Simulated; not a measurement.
# Quasiparticle gap of In2S3 (R-3c)

Wanted: the gap of In2S3 (R-3c) with a many-body correction, and the time that it takes.

Calculated with an electronic-structure code; PBEsol, then G0W0 on it, plane waves, PAW.

This is a report of a sequence of runs, with most program output left out.

In doubt: masses and optical values from hybrid runs of this build are listed as unsure (in some of the runs), which bears on the screening that GW takes from such a start.

## 1. Starting point

Symmetry: R-3c, No. 167, trigonal system. Conventional cell: a = 6.561 Å, b = 6.561 Å, c = 17.570 Å, α = 90.00°, β = 90.00°, γ = 120.00°. Nearest to In lie 6 S at 2.55 to 2.69 Å. S has 4 In at 2.55 to 2.69 Å nearest. Farther neighbours and most contacts between anions are not listed.

Geometry: measured cell, ions relaxed with PBEsol. The runs that relaxed it are not among those shown. The default PAW set here is soft_2. Its files were made with PBE.

## 2. Bands along the symmetry lines

Levels along a band path and on the mesh show where this functional puts the band edges.

This step: DFT, PBEsol, plane waves, PAW.

The input, input.yaml:

```yaml
crystal:
  lattice:
    - [3.2805, 1.8939975581, 5.8566666667]
    - [-3.2805, 1.8939975581, 5.8566666667]
    - [0.0, -3.7879951162, 5.8566666667]
  atoms:
    - { symbol: In, position: [0.3554877276, 0.3554877276, 0.3554877276] }
    - { symbol: In, position: [0.1445122724, 0.1445122724, 0.1445122724] }
    - { symbol: In, position: [0.6445122724, 0.6445122724, 0.6445122724] }
    - { symbol: In, position: [0.8554877276, 0.8554877276, 0.8554877276] }
    - { symbol: S, position: [0.5471086967, 0.9528913033, 0.25] }
    - { symbol: S, position: [0.25, 0.5471086967, 0.9528913033] }
    - { symbol: S, position: [0.9528913033, 0.25, 0.5471086967] }
    - { symbol: S, position: [0.4528913033, 0.0471086967, 0.75] }
    - { symbol: S, position: [0.75, 0.4528913033, 0.0471086967] }
    - { symbol: S, position: [0.0471086967, 0.75, 0.4528913033] }
kpoints:
  mp_grid: { grid: [4, 4, 4] }
  band_path:
    path:
      - [[0.0, 0.0, 0.0], [0.5, 0.5, 0.5], [0.76361186, 0.23638814, 0.5]]
      - [[0.5, -0.23638814, 0.23638814], [0.5, 0.0, 0.0], [0.0, 0.0, 0.0], [0.36819407, -0.36819407, 0.0]]
      - [[0.63180593, 0.0, 0.36819407], [0.5, 0.0, 0.5], [0.0, 0.0, 0.0]]
    npoints: 10
hamiltonian:
  xc: pbesol
scf:
  occupations: { method: fermi_dirac, width: 0.02 }
  n_extra_bands: 7
output:
  eigenvalues: true
  write_density: true
  write_potential: true
  elf: true
  volumetric_format: npy
```

The run is started by

```
dft run input.yaml --threads 3 --pin off --max-ram 92160MiB --backend cuda --events-out ev --progress --plain --runs-dir out --devices 1 --max-vram 13GiB
```

The job ended after 12 s (1 × NVIDIA H100 80GB HBM3 (shared by 6 runs) with 3 threads of AMD EPYC 7R13 (Zen 3), shared host; peak memory 0.95 GiB; 16 s of CPU time).

This step gave:

| Property | Result |
| --- | --- |
| filled bands | 44 |
| gap | 0.4931 eV |
| valence top at | k = (0.184, -0.184, 0.000) |
| conduction bottom at | Γ |
| least direct gap | 0.7262 eV |

Over mesh and path the gap is 0.493 eV, from k = (0.184, -0.184, 0.000) to k = Γ. The least direct gap found is 0.726 eV, at k = Γ.

The electronic bands at the labelled points (eV, zero at the top of the highest nominally filled band):

```
     point  band 41  band 42  band 43  band 44  band 45  band 46  band 47  band 48
         Γ    -0.28    -0.28    -0.23    -0.23     0.49     2.40     2.83     4.93
   halfway    -0.39    -0.39    -0.23    -0.23     1.81     2.23     2.77     4.78
         T    -0.30    -0.30    -0.30    -0.30     2.17     2.17     3.44     3.44
   halfway    -0.82    -0.82    -0.42    -0.42     2.48     2.48     3.64     3.64
        H2    -0.61    -0.61    -0.36    -0.36     2.55     2.55     3.03     3.03
jump to H0    -0.61    -0.61    -0.36    -0.36     2.55     2.55     3.03     3.03
   halfway    -0.62    -0.62    -0.27    -0.27     2.27     2.27     2.98     2.98
         L    -0.99    -0.99    -0.19    -0.19     2.25     2.25     3.17     3.17
   halfway    -0.67    -0.66    -0.21    -0.07     2.02     2.32     3.17     3.97
         Γ    -0.28    -0.28    -0.23    -0.23     0.49     2.40     2.83     4.93
   halfway    -0.66    -0.27    -0.27     0.00     2.24     2.32     3.32     3.49
        S0    -0.69    -0.50    -0.47    -0.20     2.42     2.50     2.75     3.06
jump to S2    -0.69    -0.50    -0.47    -0.20     2.42     2.50     2.75     3.06
   halfway    -0.84    -0.57    -0.30    -0.18     2.56     2.73     2.93     3.11
         F    -0.92    -0.61    -0.22    -0.17     2.67     2.74     2.80     3.57
   halfway    -0.65    -0.53    -0.32    -0.21     2.19     2.44     3.30     3.95
         Γ    -0.28    -0.28    -0.23    -0.23     0.49     2.40     2.83     4.93
```

Electrostatic potential energy in the ac plane of the conventional cell at fractional y = 0.000, with atoms of In and S within 0.2 Å of it. With pseudopotentials it is smooth inside the atoms' cores, unlike the true potential.

Ten even steps from '0' (-34 eV) to '9' (12 eV), each cell a mean:
```
999999999987789999
889999999721138998
136899999732247742
004899999998898610
357877799999999864
998512148999999999
888622258999999998
236888899999999752
003899999987788610
347999999721137863
999999999732248999
999999999998899999
999998788999999999
889851115899999998
136862226999999742
004899899999998610
357999999998778864
999999999962113799
889999999973224888
236899999999888752
003788789999998610
347851115899999863
999962226899999999
999999889999999999
```
Columns run along a (6.6 Å; values clipped at the 3rd and 97th percentile), rows up along c (17.6 Å), edges of the conventional cell, whose origin can differ from the input's. Atoms in or near the plane, at fractional coordinates: In at (0.00, 0.86), In at (0.00, 0.64), In at (0.00, 0.14), In at (0.00, 0.36), S at (0.30, 0.75), S at (0.70, 0.25).

Valence density in the ac plane of the conventional cell at fractional y = 0.000, with atoms of In and S within 0.2 Å of it. It is the smooth field of the valence electrons, not physical close to the nuclei.

Ten steps, logarithmic in the rise over the least value, from '_' (0 e/Å³) to '@' (10 e/Å³), each cell a mean:
```
________________..::------::..______
......__________::==++====++--::....
##**--..________..--==++++==----++##
@@%%++::....____....::::::::::--##@@
**==----------::..__________..::--++
..::--==++======--..________........
::::--==++======::..________........
##**--::----::::..__________..::==##
@@%%++::..______..::--------::==##@@
**++--..________::==++====++==--==++
....____________::--========--::....
______________......::--::::..______
______..::------::....______________
......--==++==++==::..__________....
##**==--==++==++==::..______..::++##
@@%%++::::::::::::..______....--##@@
**==::..__________..::----------==++
........________..::==++====++==::..
::......__________::--====++++--::::
##**--....________....::--------++##
@@%%++--::------::..________..--##@@
**++----==++==++==::..______..::==++
......::==++==++==::..____________..
________..::--::::....______________
```
Columns run along a (6.6 Å), rows up along c (17.6 Å), edges of the conventional cell, whose origin can differ from the input's. Atoms in or near the plane, at fractional coordinates: In at (0.00, 0.86), In at (0.00, 0.64), In at (0.00, 0.14), In at (0.00, 0.36), S at (0.30, 0.75), S at (0.70, 0.25).

## 3. G0W0 on the 4×4×4 mesh

G0W0 replaces the xc potential by a self-energy built once from the orbitals of the start. Levels are corrected in the window of bands that the input names, at points of the mesh.

This step: G0W0 on PBEsol, plane waves, PAW.

input.yaml, the sections that differ from step 2:

```yaml
kpoints:
  mp_grid: { grid: [4, 4, 4] }
scf:
  occupations: { method: fixed }
gw:
  n_empty_bands: 1098
  ecut_chi: 170.0
  qp_bands: [v3, c3]
  qp_kpoints: band_edges
  screening: { model: contour_deformation }
# crystal, hamiltonian: as in step 2
# output: removed
```

The job ended after 3.3 min (1 × NVIDIA H100 80GB HBM3 (shared by 6 runs) with 3 threads; peak memory 5.4 GiB).

This step gave:

```yaml
bands_summed: 1142
rpa_eps_infinity_on_this_mesh_eigenvalues: 10.22, 11.21, 11.21
plane_waves_in_the_screening_matrix: 1087
q_points_in_the_mesh: 64
g0w0_gap_over_the_corrected_points: 1.295 eV
k_of_the_valence_top: 0, 0, 0.25
k_of_the_conduction_bottom: 0, 0, 0
starting_gap_on_the_mesh: 0.5612 eV
z_at_the_valence_top: 0.7259
z_at_the_conduction_bottom: 0.7775
least_direct_g0w0_gap_over_the_corrected_points: 1.452 eV
```

Over all 13 irreducible mesh points the G0W0 gap is 1.295 eV, from k = (0.000, 0.000, 0.250) to k = Γ. The PBEsol gap of this run on the mesh is 0.561 eV. The two states that bound the G0W0 gap lie that far apart at the start, so the correction of the gap is 1.295 − 0.561 = +0.734 eV.

Labels follow the order of the start: v1 is the top filled band, c1 the lowest empty one; levels that stay degenerate share a row, the window can cut a multiplet, doubted levels are not marked in this list, bands outside the window were not corrected, and the list may be a part of the corrected levels. The levels before and after the correction (eV, zero at the valence-band top of each column):

```
           conduction bottom  valence top
Kohn-Sham               0.56         0.00
     G0W0               1.30         0.00
```

```
                   level  occupation  energy (eV)
Kohn-Sham           Γ v3           2       -0.214
Kohn-Sham        Γ v2-v1           2       -0.165
Kohn-Sham           Γ c1           0        0.561
Kohn-Sham           Γ c2           0        2.467
Kohn-Sham           Γ c3           0        2.902
Kohn-Sham  (0 0 0.25) v3           2       -0.593
Kohn-Sham  (0 0 0.25) v2           2       -0.137
Kohn-Sham  (0 0 0.25) v1           2        0.000
Kohn-Sham  (0 0 0.25) c1           0        2.084
Kohn-Sham  (0 0 0.25) c2           0        2.384
Kohn-Sham  (0 0 0.25) c3           0        3.239
     G0W0           Γ v3           2       -0.218
     G0W0        Γ v2-v1           2       -0.157
     G0W0           Γ c1           0        1.295
     G0W0           Γ c2           0        3.190
     G0W0           Γ c3           0        3.700
     G0W0  (0 0 0.25) v3           2       -0.580
     G0W0  (0 0 0.25) v2           2       -0.132
     G0W0  (0 0 0.25) v1           2        0.000
     G0W0  (0 0 0.25) c1           0        2.801
     G0W0  (0 0 0.25) c2           0        3.104
     G0W0  (0 0 0.25) c3           0        4.050
```

The parts of the quasiparticle energy for the two states that bound the G0W0 gap, in eV on the run's own scale (QP = start + Σx + Σc − Vxc, with Σc at the quasiparticle energy):

```
             edge                      k  band  start       Σx      Σc      Vxc      Z     QP
      valence top  (0.000, 0.000, 0.250)    44  6.948  −18.462   1.984  −15.898  0.726  6.368
conduction bottom                      Γ    45  7.509  −12.375  −3.630  −16.160  0.777  7.664
```

## 4. Spin-orbit coupling

This run has two-component orbitals with spin-orbit coupling.

This step: DFT, PBEsol with spin-orbit coupling, plane waves, PAW.

input.yaml, the sections that differ from step 3:

```yaml
kpoints:
  mp_grid: { grid: [4, 4, 4] }
  band_path:
    path:
      - [0.0, 0.0, 0.0]
      - [0.5, 0.5, 0.5]
      - [0.76361186, 0.23638814, 0.5]
      - [0.5, -0.23638814, 0.23638814]
      - [0.5, 0.0, 0.0]
      - [0.36819407, -0.36819407, 0.0]
      - [0.63180593, 0.0, 0.36819407]
      - [0.5, 0.0, 0.5]
      - [0.184097035, -0.184097035, 0.0]
    npoints: 1
scf:
  occupations: { method: fermi_dirac, width: 0.02 }
  n_extra_bands: 14
magnetization:
  noncollinear: true
  spin_orbit: true
output:
  eigenvalues: true
# crystal, hamiltonian: as in step 3
# gw: removed
```

Run time: 8.1 s. Hardware: 1 × NVIDIA H100 80GB HBM3 (shared by 6 runs) with 3 threads; peak memory 1.1 GiB.

This step gave:

| Quantity | Value |
| --- | --- |
| gap | 0.4957 eV |
| valence top at | k = (0.184, -0.184, 0.000) |
| conduction bottom at | Γ |
| least direct gap | 0.7177 eV |

Over mesh and listed points the gap is 0.496 eV, from k = (0.184, -0.184, 0.000) to k = Γ. The least direct gap found is 0.718 eV, at k = Γ. PBEsol+SOC against PBEsol: 0.496 − 0.493 = +0.003 eV, with the same mesh, set of files (read in its fully relativistic form for the spin-orbit run) and cutoff, and both edges at the same k points. The spin-orbit run sees mesh and listed points alone, so its gap is an upper bound: the coupling can move an edge off these points, and the change over the zone, its sign included where it is small, is not known.

## 5. The runs together

Each gap is the least one over the points named; times are wall times on shared hosts, not benchmarks. A G0W0 time includes the run's own self-consistent start. Runs with listed points see these and the mesh alone, so an edge that moves elsewhere is missed. Rows marked * are further runs, not shown as steps, whose inputs differ from the G0W0 step on the same start in the columns given; solver thresholds can differ too.

```
       level   mesh       files, cutoff     bands summed, screening                          points  gap (eV)              valence top  conduction bottom  least direct gap (eV)     time
      PBEsol  4×4×4  soft_2 PAW, 420 eV                           -                   mesh and path     0.493   (0.184, -0.184, 0.000)                  Γ                  0.726     12 s
  PBEsol+SOC  4×4×4  soft_2 PAW, 420 eV                           -          mesh and listed points     0.496   (0.184, -0.184, 0.000)                  Γ                  0.718    8.1 s
G0W0@PBEsol*  4×4×4  soft_2 PAW, 420 eV                  224, 51 eV  all 13 irreducible mesh points     1.469   (0.000, 0.250, -0.250)                  Γ                  1.633     31 s
G0W0@PBEsol*  4×4×4  soft_2 PAW, 420 eV                 554, 102 eV  all 13 irreducible mesh points     1.344    (0.000, 0.000, 0.250)                  Γ                  1.505     48 s
 G0W0@PBEsol  4×4×4  soft_2 PAW, 420 eV                1142, 170 eV  all 13 irreducible mesh points     1.295    (0.000, 0.000, 0.250)                  Γ                  1.452  3.3 min
G0W0@PBEsol*  2×2×2  soft_2 PAW, 420 eV                 554, 102 eV   all 4 irreducible mesh points     1.299  (0.000, -0.500, -0.500)                  Γ                  1.355     11 s
G0W0@PBEsol*  4×4×4  soft_2 PAW, 420 eV  1142, 170 eV, plasmon pole  all 13 irreducible mesh points     1.421   (0.000, 0.250, -0.250)                  Γ                  1.579  4.9 min
```

## 6. Results

```
PBEsol gap over mesh and path                       : 0.493 eV, from k = (0.184, -0.184, 0.000) to k = Γ
G0W0@PBEsol gap over all 13 irreducible mesh points : 1.295 eV, from k = (0.000, 0.000, 0.250) to k = Γ
PBEsol+SOC gap over mesh and listed points          : 0.496 eV
GW settings                                         : 4×4×4 mesh, 1098 empty bands, screening to 170 eV
known limits                                        : finite bands, screening cutoff and k mesh; no spin-orbit coupling in G0W0; d shells not analysed; large ε∞ on the G0W0 mesh
```

Over all 13 irreducible mesh points the G0W0 gap is 1.295 eV, from k = (0.000, 0.000, 0.250) to k = Γ. The PBEsol gap of this run on the mesh is 0.561 eV. The two states that bound the G0W0 gap lie that far apart at the start, so the correction of the gap is 1.295 − 0.561 = +0.734 eV. The valence state moves by 6.368 − 6.948 = −0.580 eV and the conduction state by 7.664 − 7.509 = +0.155 eV, on the run's own scale; how far single levels stand from their limit in bands is not shown. Over mesh and path, PBEsol puts the valence top at k = (0.184, -0.184, 0.000), where no G0W0 correction was computed. The G0W0 gap over the whole zone is therefore not known from this run; at its settings it can only be equal to or under the 1.295 eV found, and no correction is carried over from another point. For the start itself the gap is 0.493 eV over mesh and path and 0.561 eV on the mesh of the G0W0 run. From 224 bands and 51 eV to 1142 bands and 170 eV the gap moves by 1.295 − 1.469 = −0.174 eV (rung by rung 1.469, 1.344, 1.295 eV); bands and screening cutoff rise together, so their parts are not told apart. The states that bound the gap change along the series, so no limit is drawn and it is not known. With the 2×2×2 mesh in place of the 4×4×4 mesh and all else as in the G0W0@PBEsol row with 554 bands, the gap differs by 1.299 − 1.344 = −0.045 eV, and that of the start by 0.645 − 0.561 = +0.084 eV; an edge lies at another k point, so this need not be the shift of one pair of states. With the plasmon pole model in place of the contour deformation model and all else as in the G0W0@PBEsol row with 1142 bands, the gap differs by 1.421 − 1.295 = +0.126 eV; an edge lies at another k point, so this need not be the shift of one pair of states. G0W0 on other starts in this series, not shown as steps and not all at these settings: 1.842 eV on HSE06 (4×4×4, soft_2 PAW, 1142 bands, 170 eV) and 1.204 eV on LDA (4×4×4, soft_2 PAW, 1142 bands, 170 eV). PBEsol+SOC against PBEsol: 0.496 − 0.493 = +0.003 eV, with the same mesh, set of files (read in its fully relativistic form for the spin-orbit run) and cutoff, and both edges at the same k points. The spin-orbit run sees mesh and listed points alone, so its gap is an upper bound: the coupling can move an edge off these points, and the change over the zone, its sign included where it is small, is not known. What spin-orbit coupling does to the G0W0 levels was not computed, so no sum with the G0W0 gap is formed. The G0W0 runs are scalar-relativistic. One-shot GW is known to converge slowly in bands for compounds with shallow d shells. The cell holds In; the filling of the d shell and its place against the gap were not analysed here. The largest eigenvalue of the RPA ε∞ is large: 31 in G0W0@PBEsol (2×2×2, 554 bands). A perturbation-theory run of this series on PBEsol, not shown as a step (4×4×4 (response on 512 points) mesh, soft_2 PAW), gives 9.3 and 9.5, so a mesh with so large a value overstates the long-range screening, which bears on the G0W0 gap by an amount not known here. G0W0@PBEsol runs of this series with other atomic data on the same mesh, not shown as steps, give 1.313 eV (hard PAW, 710 eV, 1688 bands, screening to 221 eV); where bands and cutoffs differ too, the part of the files is not isolated. The program doubts an edge level of G0W0@PBEsol with 1688 bands (4×4×4, hard PAW).

[Paths, hosts, dates, memory and timing lines, banners, echoed tables and standing remarks are left out of the program output.]

[Logs are printed without paths, hosts, clocks, repeated set-up lines and the standing remarks that a program may print on its own settings, such as how far it seeks lower states.]

[Runs of the session that timed out or met a known fault of the program may be left out.]

[Cells called generated may have been cut or substituted from an entry of the Crystallography Open Database or the Materials Project.]

[Hosts, paths, dates, database ids (printed as entryN), source tags and the programs' standing remarks are cut or masked in the printed files.]

[Where an RPA ε∞ is given, it is that of the G0W0 mesh and is not shown converged in it. Names of k-points follow the symmetry that the program found, which can be lower than the space group named. Band edges on a path are those of the sampled points; other points can move an edge, and change direct to indirect where valleys lie close.]

[Hybrid gaps are those of their k-mesh and are not shown converged in it.]
